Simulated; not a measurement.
# H_i (bond centre, by O) in Al2O3 (R-3c), charge 0, part 2 of 2

Aim: the structure, spin and electronic states of H_i (bond centre, by O) in Al2O3 (R-3c) with charge 0. The model is a cell of 80 host atoms with 1 H put in.

Plane-wave PAW DFT, PBEsol; relaxation and single points of a defect supercell.

So far: Set-up; Geometry, PBEsol.

## 3. Single point on the relaxed structure

Level of this step: plane-wave PAW DFT, PBEsol; single point of a neutral defect supercell on the structure relaxed with PBEsol.

This run also reports how far each state near the gap is spread, and the spin density at the nuclei.

q0_M1.point/input.yaml

```yaml
crystal:
  checkpoint: "../q0_M1.relax.run"
  host: checkpoint
basis:
  ecutwfc: 420
  xc_grid: 2
hamiltonian:
  xc: pbesol
kpoints:
  mp_grid: { grid: [1, 1, 1], shift: [0.25, 0.25, 0.25] }
magnetization:
  spin_polarized: true
  initial_magnetization: 1
  spin_locking: { lock_magnetization: hard }
scf:
  occupations: { method: fixed }
  max_iter: 80
output:
  forces: true
  eigenvalues: true
  charged_corrections:
    epsilon: [3.3, 3.3, 3.26]
    static_epsilon: [9.72, 9.72, 11.81]
    defect_position: [0.525524, 0.35206, 0.448988]
  eigenstates: { localisation: true }
  populations: true
  efg: {}
checkpoint:
  read: "../q0_M1.relax.run"
  write: "../q0_M1.point.run"
  compress: false
  write_wavefunctions: false
  write_every: 100000
```

Command:

```sh
$ dft run input.yaml --threads 2 --pin off --max-ram 3768MiB --backend cpu --events-out ev --progress --plain --runs-dir out
```

Numbers of over 12 decimals in the logs are rounded to 6 here.

What it wrote:

```text
[...]
crystal.checkpoint: the structure is that of <dir>, a `relax` run, at its step 14: its result, under pbesol at a charge of 0 e; 81 atoms read, 0 with a starting moment; crystal.structure_sha256 for this input is
[...]
Crystal: 81 atoms, lattice volume = 684.980 Å³
Basis set: ecut = 420 eV, 13367 PW (Γ), exchange–correlation on 144×144×144 points (8 copies of the dense FFT grid, shifted against one another)
Bands: 274, of which v1, the nominal top of the filled ones, is band 193 counted from 1 (192 counted from 0)
Symmetry: 1 space group operations
[...]
k-points: 1
[...]
Starting moments: Σ|m| = 1 μB on 81 of 81 sites; this step starts from the density that it was given
[...]
SCF iter   1: F=—  HF=-43842.699236 eV  |F-HF|=—  |Δ(HF+E_count)|=         —  Δρ=1.55e-7 (↑1.40e-7 ↓1.55e-7)  dr2=3.53e-10  dr2_m=2.23e-11  M=1.000 μB ∫|m|=1.058 μB  β_m=0.30  ethr=1.00e-12  ⟨swp⟩=3.5  Hψ=1291  notcnv=0
[...]
SCF iter   2: F=-43842.699236 eV  HF=-43842.699236 eV  |F-HF|=5.82e-11  |Δ(HF+E_count)|=  1.46e-11  Δρ=1.06e-7 (↑9.79e-8 ↓1.06e-7)  dr2=1.74e-10  dr2_m=1.12e-11  M=1.000 μB ∫|m|=1.058 μB  ethr=1.00e-12  ⟨swp⟩=1.0  Hψ=556  notcnv=0
SCF 1 converged in 2 iterations: F = -43842.699236 eV  dr2 = 1.74e-10
[...]
SCF converged after 2 iterations
Magnetization: 1.0000 μB (193.0000 up, 192.0000 down)
Absolute magnetization: 1.0587 μB (∫|ρ↑−ρ↓|, with the PAW one-centre terms)
[...]
Per-site moments (μB) at R_I (Å): [(4.457831071719861e-6, 0.767485), (0.00236871, 0.779075), (7.51531095938341e-5, 0.767442), [... 78 left out ...]
Free energy (F): -43842.699236 eV
[...]
Internal energy: -43842.699236 eV  (E = F + TS)
E sigma→0 (E₀):  -43842.699236 eV
Fermi energy:    10.208136 (↑ 10.208136, ↓ 7.528303) eV
[...]
--- Forces (eV/Å), atoms counted from 1 ---
  atom   1  Al    -0.00157599    -0.00432416     0.01127602
  atom   2  Al    -0.00189114    -0.00637328     0.00948106
  [... 15 atoms left out ...]
  atom  18  O      0.00209946    -0.00142693    -0.00174620
  [... 1 atom left out ...]
  atom  20  O     -0.00262787    -0.00586745     0.00484648
  [... 5 atoms left out ...]
  atom  26  O     -0.00026194     0.00465491    -0.00105241
  [... 14 atoms left out ...]
  atom  41  Al    -0.01025606    -0.00703439    -0.00051195
  [... 5 atoms left out ...]
  atom  47  O      0.00180766     0.00403452    -0.00351163
  [... 1 atom left out ...]
  atom  49  O      0.00428018     0.00010804    -0.00056856
  [... 3 atoms left out ...]
  atom  53  Al    -0.00601669     0.00492215     0.00032709
  atom  54  Al    -0.00764486     0.00563917    -0.00385876
  [... 26 atoms left out ...]
  atom  81  H     -0.01041658     0.00402769     0.00314479
  max |Σ_I F_I| component: 1.22e-5 eV/Å
--- PAW observables at the nuclei: V_zz in 10²¹ V/m², potentials from the cell's mean, atoms counted from 1 ---
  [... 2 lines on atoms farther from the defect left out ...]
  atom   2  Al V_zz =    +0.155209   η = 0.0423   by run symmetry: allowed
            electrostatic potential = -1231.344048 V   contact ρ = 10036.786934 e/Å³   contact ρ_s (e/Å³): all electrons -0.090337, valence -0.088414
  [... 30 lines on atoms farther from the defect left out ...]
  atom  18  O  V_zz =    -3.762589   η = 0.5105   by run symmetry: allowed
[...]
atom  20  O  V_zz =    -3.488290   η = 0.5489   by run symmetry: allowed
[...]
atom  26  O  V_zz =    -3.491117   η = 0.5513   by run symmetry: allowed
[...]
atom  41  Al V_zz =    +0.516793   η = 0.4766   by run symmetry: allowed
[...]
atom  47  O  V_zz =    -3.760034   η = 0.5113   by run symmetry: allowed
[...]
atom  49  O  V_zz =    -3.476912   η = 0.5492   by run symmetry: allowed
[...]
atom  53  Al V_zz =    +0.645311   η = 0.3840   by run symmetry: allowed
[...]
atom  54  Al V_zz =    +0.515621   η = 0.4807   by run symmetry: allowed
[...]
atom  81  H  V_zz =    +0.741126   η = 0.0001   by run symmetry: allowed
[...]
--- Band table (eV) ---
[...]
--- Löwdin populations: 81 sites ---
  site symbol       q [e]    m [muB]
     0     Al      1.7330     0.0007
     1     Al      1.7739     0.0161
  [... 15 atoms left out ...]
    17      O      6.7787    -0.0002
  [... 1 atom left out ...]
    19      O      6.7678     0.0513
  [... 5 atoms left out ...]
    25      O      6.7680     0.0509
  [... 14 atoms left out ...]
    40     Al      1.7351    -0.0015
  [... 5 atoms left out ...]
    46      O      6.7787    -0.0002
  [... 1 atom left out ...]
    48      O      6.7677     0.0522
  [... 3 atoms left out ...]
    52     Al      1.7348     0.0026
    53     Al      1.7351    -0.0015
  [... 26 atoms left out ...]
    80      H      0.9657     0.6123
  spilling = 0.008099 (of n_electrons = 385.000000)
```

The job ended after 39 s (2 threads of Arm Neoverse V2, shared host; peak memory 2 GiB; 78 s of CPU time).

From eigenstates.tsv, first k-point; energies on the run's zero. The participation number counts the atoms that a state is spread over, of 81; bands count from 0.

| spin | band | energy (eV) | occupation | participation | largest share on | share |
| --- | --- | --- | --- | --- | --- | --- |
| down | 186 | 7.304 | 1.00 | 46.7 | O16 | 0.04 |
| down | 187 | 7.307 | 1.00 | 48.4 | O75 | 0.03 |
| down | 188 | 7.344 | 1.00 | 52.9 | O67 | 0.02 |
| down | 189 | 7.345 | 1.00 | 52.9 | O29 | 0.02 |
| down | 190 | 7.528 | 1.00 | 52.1 | O46 | 0.03 |
| down | 191 | 7.528 | 1.00 | 52.1 | O5 | 0.02 |
| down | 192 | 12.134 | 0.00 | 3.7 | H81 | 0.50 |
| down | 193 | 14.088 | 0.00 | 76.8 | H81 | 0.03 |
| down | 194 | 15.458 | 0.00 | 78.7 | O35 | 0.02 |
| down | 195 | 16.391 | 0.00 | 60.3 | Al73 | 0.03 |
| down | 196 | 16.496 | 0.00 | 62.7 | Al24 | 0.02 |
| up | 187 | 7.298 | 1.00 | 38.4 | O75 | 0.05 |
| up | 188 | 7.335 | 1.00 | 51.4 | O16 | 0.03 |
| up | 189 | 7.335 | 1.00 | 51.4 | O58 | 0.03 |
| up | 190 | 7.517 | 1.00 | 51.6 | O56 | 0.03 |
| up | 191 | 7.517 | 1.00 | 51.6 | O75 | 0.03 |
| up | 192 | 10.208 | 1.00 | 4.0 | H81 | 0.47 |
| up | 193 | 14.016 | 0.00 | 79.7 | O6 | 0.01 |
| up | 194 | 15.430 | 0.00 | 78.9 | O35 | 0.02 |
| up | 195 | 16.323 | 0.00 | 53.4 | Al73 | 0.05 |
| up | 196 | 16.489 | 0.00 | 62.1 | Al24 | 0.02 |
| up | 197 | 16.632 | 0.00 | 71.3 | Al13 | 0.02 |

Under PBEsol at one point at (¼, ¼, ¼), the highest filled state is spin up, spread over 4 of 81 atoms, and the lowest empty one, 1.93 eV above it, is spin down, spread over 4 of 81 atoms.

Löwdin populations of the atoms near the centre, and their excess over far atoms of the same element, which can also hold differences between inequivalent host sites (the log counts sites from 0):

| atom | distance from the centre (Å) | electrons | excess |
| --- | --- | --- | --- |
| Al2 | 0.93 | 1.774 | 0.040 |
| O49 | 0.96 | 6.768 | -0.012 |
| H81 | 1.69 | 0.966 | - |
| O18 | 2.14 | 6.779 | -0.001 |
| O47 | 2.21 | 6.779 | -0.001 |
| O20 | 2.25 | 6.768 | -0.012 |
| Al53 | 2.26 | 1.735 | 0.001 |
| O26 | 2.27 | 6.768 | -0.012 |

The largest moments in the atoms' spheres: H81 0.52, O49 0.05, O57 0.05, O65 0.05, O20 0.05, O26 0.05 μB.

Isotropic hyperfine couplings from the contact spin densities (Fermi contact term with core polarisation, no dipolar part), the largest:

| atom | isotope | distance from the centre (Å) | contact spin density (e/Å³) | A (MHz) |
| --- | --- | --- | --- | --- |
| H81 | 1H | 1.69 | 1.92 | 1274.9 |
| O49 | 17O | 0.96 | 0.435 | -39.1 |
| O57 | 17O | 2.98 | 0.432 | -38.8 |
| O65 | 17O | 2.99 | 0.429 | -38.5 |
| O20 | 17O | 2.25 | 0.428 | -38.5 |
| O26 | 17O | 2.27 | 0.424 | -38.1 |
| O38 | 17O | 3.62 | 0.422 | -37.9 |
| Al71 | 27Al | 4.95 | 0.102 | 17.7 |
| Al4 | 27Al | 5.15 | 0.102 | 17.7 |
| Al2 | 27Al | 0.93 | -0.0903 | -15.6 |

## 4. A variation

A result that moves with a numerical setting isn't converged in it, so settings are changed against the first run's last step.

q0_M1.try1/input.yaml

```yaml
crystal:
  lattice:
    - [4.77386743, 2.75619364, 8.67653806]
    - [-4.77386743, 2.75619364, 8.67653806]
    - [0.0, -5.51238729, 8.67653806]
  atoms:
    - { symbol: Al, position: [0.32458434, 0.32209758, 0.32285592] }
    - { symbol: Al, position: [0.42658658, 0.42410534, 0.42482264] }
[... 13 atom lines left out ...]
    - { symbol: O, position: [0.47285188, 0.12310163, 0.77636501] }
[... 1 atom line left out ...]
    - { symbol: O, position: [0.37572196, 0.22006449, 0.52672206] }
[... 1 atom line left out ...]
    - { symbol: O, position: [0.2731358, 0.46797249, 0.62798654] }
[... 4 atom lines left out ...]
    - { symbol: O, position: [0.22254178, 0.52593077, 0.37406824] }
    - { symbol: O, position: [0.47047584, 0.62721638, 0.27145362] }
[... 14 atom lines left out ...]
    - { symbol: Al, position: [0.82633089, 0.32153239, 0.32167263] }
[... 5 atom lines left out ...]
    - { symbol: O, position: [0.52841867, 0.3732429, 0.22086797] }
[... 1 atom line left out ...]
    - { symbol: O, position: [0.62976223, 0.27055516, 0.46875712] }
[... 3 atom lines left out ...]
    - { symbol: Al, position: [0.57486818, 0.07089019, 0.5725213] }
    - { symbol: Al, position: [0.67759078, 0.17215256, 0.67529516] }
[... 26 atom lines left out ...]
    - { symbol: H, position: [0.50093327, 0.4971624, 0.49906255] }
  host:
    repeats: [2, 2, 2]
    atoms:
      - { symbol: Al, position: [0.64792089, 0.64792089, 0.64792089] }
      - { symbol: Al, position: [0.85207911, 0.85207911, 0.85207911] }
      # ... 8 more atoms of the perfect host
basis:
  ecutwfc: 420
  xc_grid: 2
hamiltonian:
  xc: pbesol
kpoints:
  mp_grid: { grid: [1, 1, 1], shift: [0.0, 0.0, 0.0] }
magnetization:
  spin_polarized: true
  initial_magnetization: 1
  spin_locking: { lock_magnetization: hard }
scf:
  occupations: { method: fixed }
  mixing: { algorithm: anderson, beta: 0.3, ndim: 8 }
  max_iter: 80
output:
  forces: true
  eigenvalues: true
  charged_corrections:
    epsilon: [3.3, 3.3, 3.26]
    static_epsilon: [9.72, 9.72, 11.81]
    defect_position: [0.525524, 0.35206, 0.448988]
```

What it wrote:

```text
[...]
Warning: This run holds its total moment fixed (magnetization.spin_locking.lock_magnetization: hard) and mixes its density by anderson or broyden (scf.mixing.algorithm, typed or taken by auto). [...]
[...]
Crystal: 81 atoms, lattice volume = 684.980 Å³
Basis set: ecut = 420 eV, 13367 PW (Γ), exchange–correlation on 144×144×144 points (8 copies of the dense FFT grid, shifted against one another)
Bands: 274, of which v1, the nominal top of the filled ones, is band 193 counted from 1 (192 counted from 0)
Symmetry: 1 space group operations
[...]
k-points: 1
[...]
Starting moments: Σ|m| = 1 μB on 81 of 81 sites
[...]
SCF iter   1: F=—  HF=-43868.737901 eV  |F-HF|=—  |Δ(HF+E_count)|=         —  Δρ=5.82e-2 (↑5.82e-2 ↓5.80e-2)  dr2=8.85e1  dr2_m=3.56e-1  M=1.000 μB ∫|m|=1.021 μB  β_m=1.20  ethr=3.10e-3  ⟨swp⟩=5.0  Hψ=1872  notcnv=0  defer=156
[...]
SCF iter  13: F=-43842.551336 eV  HF=-43842.551336 eV  |F-HF|=6.37e-9  |Δ(HF+E_count)|=   6.52e-8  Δρ=9.74e-7 (↑9.74e-7 ↓9.26e-7)  dr2=1.01e-8  dr2_m=4.65e-10  M=1.000 μB ∫|m|=1.060 μB  ethr=2.60e-11  ⟨swp⟩=18.5  Hψ=3620  notcnv=0
SCF 1 converged in 13 iterations: F = -43842.551336 eV  dr2 = 1.01e-8
[...]
this state was not tested for a lower state beside it, because the mixer in use, unlike msr1, does not test its closes by its own steps (another_mixer; see scf.mixing.algorithm and scf.lower_state_search)
SCF converged after 13 iterations
Magnetization: 1.0000 μB (193.0000 up, 192.0000 down)
Absolute magnetization: 1.0614 μB (∫|ρ↑−ρ↓|, with the PAW one-centre terms)
[...]
Per-site moments (μB) at R_I (Å): [(9.318262007062033e-6, 0.767485), (0.00227226, 0.779075), (0.000127216, 0.767442), [... 78 left out ...]
Free energy (F): -43842.551336 eV
[...]
Internal energy: -43842.551336 eV  (E = F + TS)
E sigma→0 (E₀):  -43842.551336 eV
Fermi energy:    10.208679 (↑ 10.208679, ↓ 7.570192) eV
[...]
--- Forces (eV/Å), atoms counted from 1 ---
  atom   1  Al    -0.00157653    -0.00432834     0.00133402
  atom   2  Al    -0.00193982    -0.00636255     0.01065395
  [... 15 atoms left out ...]
  atom  18  O      0.01474891    -0.02408194    -0.00131247
  [... 1 atom left out ...]
  atom  20  O      0.02253390    -0.00867111     0.00672693
  [... 5 atoms left out ...]
  atom  26  O     -0.01523925    -0.01569749     0.00077735
  [... 14 atoms left out ...]
  atom  41  Al    -0.00828229    -0.00564292    -0.00915984
  [... 5 atoms left out ...]
  atom  47  O      0.01509182     0.02629270    -0.00308055
  [... 1 atom left out ...]
  atom  49  O     -0.00587749     0.02326889     0.00129357
  [... 3 atoms left out ...]
  atom  53  Al    -0.00534975     0.00323162    -0.00918308
  atom  54  Al    -0.00546586     0.00461350     0.00479618
  [... 26 atoms left out ...]
  atom  81  H     -0.01032321     0.00398641     0.00313730
  max |Σ_I F_I| component: 6.85e-7 eV/Å
--- Band table (eV) ---
[...]
```

It took 26 s on 2 threads; peak memory 1.3 GiB; 50 s of CPU time.

The change under test: scf.mixing.algorithm = "anderson", scf.mixing.beta = 0.3, scf.mixing.ndim = 8 and kpoints.mp_grid.shift = [0.0, 0.0, 0.0] (was [0.25, 0.25, 0.25]). Keys that steer the run, such as step limits, occupations and the start, can differ too, as the input shows.

The energy moves by 0.148 eV against the sound run on this structure.

From the caveats of place-levels on the PBEsol run of this state at one point at (¼, ¼, ¼), each cut to its opening words:

- charge 0 (1 μB): flagged: stability check not made

## 5. What came out

```
charge                                                                 : 0
total moment                                                           : 1.00 μB, locked in the input
energy gained in the first finished relaxation of this state as set up : 14.00 eV, from the start as set up
largest displacement from the places given at the start                : 1.69 Å
neighbours of H81                                                      : Al 1.92, Al 1.93, O 2.03, O 2.03, O 2.04, O 2.04, O 2.04, O 2.04 Å
highest filled state at the first k-point                              : spin up, spread over 4 of 81 atoms
lowest empty state at the first k-point                                : 1.93 eV above it, spin down, spread over 4 of 81 atoms
largest moment in an atom's sphere                                     : 0.52 μB on H81
largest contact hyperfine coupling                                     : 1275 MHz (1H, H81)
```

What this shows: At charge 0 the cell relaxes by 14.00 eV from its start (a figure that depends in part on that start) in its first finished relaxation; after the last one (PBEsol) atoms stand up to 1.69 Å from the places given at the start; at the first k-point the highest filled state is spread over 4 of 81 atoms and the lowest empty one lies 1.93 eV above it. place-levels (PBEsol) holds charge 0 at 1 μB, and puts (+1/0) at 4.79 eV (no change of the lowest state) and (0/−1) at 3.71 eV (no change of the lowest state) above the valence top, with a gap of 6.03 eV. The energy fell by 13.995 eV from the randomly displaced start; against the sites as typed, H81 ends farthest off, by 1.69 Å, once the mean shift is taken out. H81 ends 1.69 Å from where it was put, so the defect's name tells the start alone. What this leaves open: one k-point off the zone centre stands for the whole zone; PBEsol makes the gap too small and tends to spread out bound carriers.

[Logs are printed without paths, hosts, clocks, repeated set-up lines and the standing remarks that a program may print on its own settings, such as how far it seeks lower states.]

[Hosts, paths, dates, database ids (printed as entryN), source tags and the programs' standing remarks are cut or masked in the printed files.]

[A defect's name tells the site on which it was built; relaxed atoms can leave that site.]

[For some hosts the program warned that the k-mesh of the response run may be too coarse for force constants and the static dielectric constant; such warnings are not shown here.]
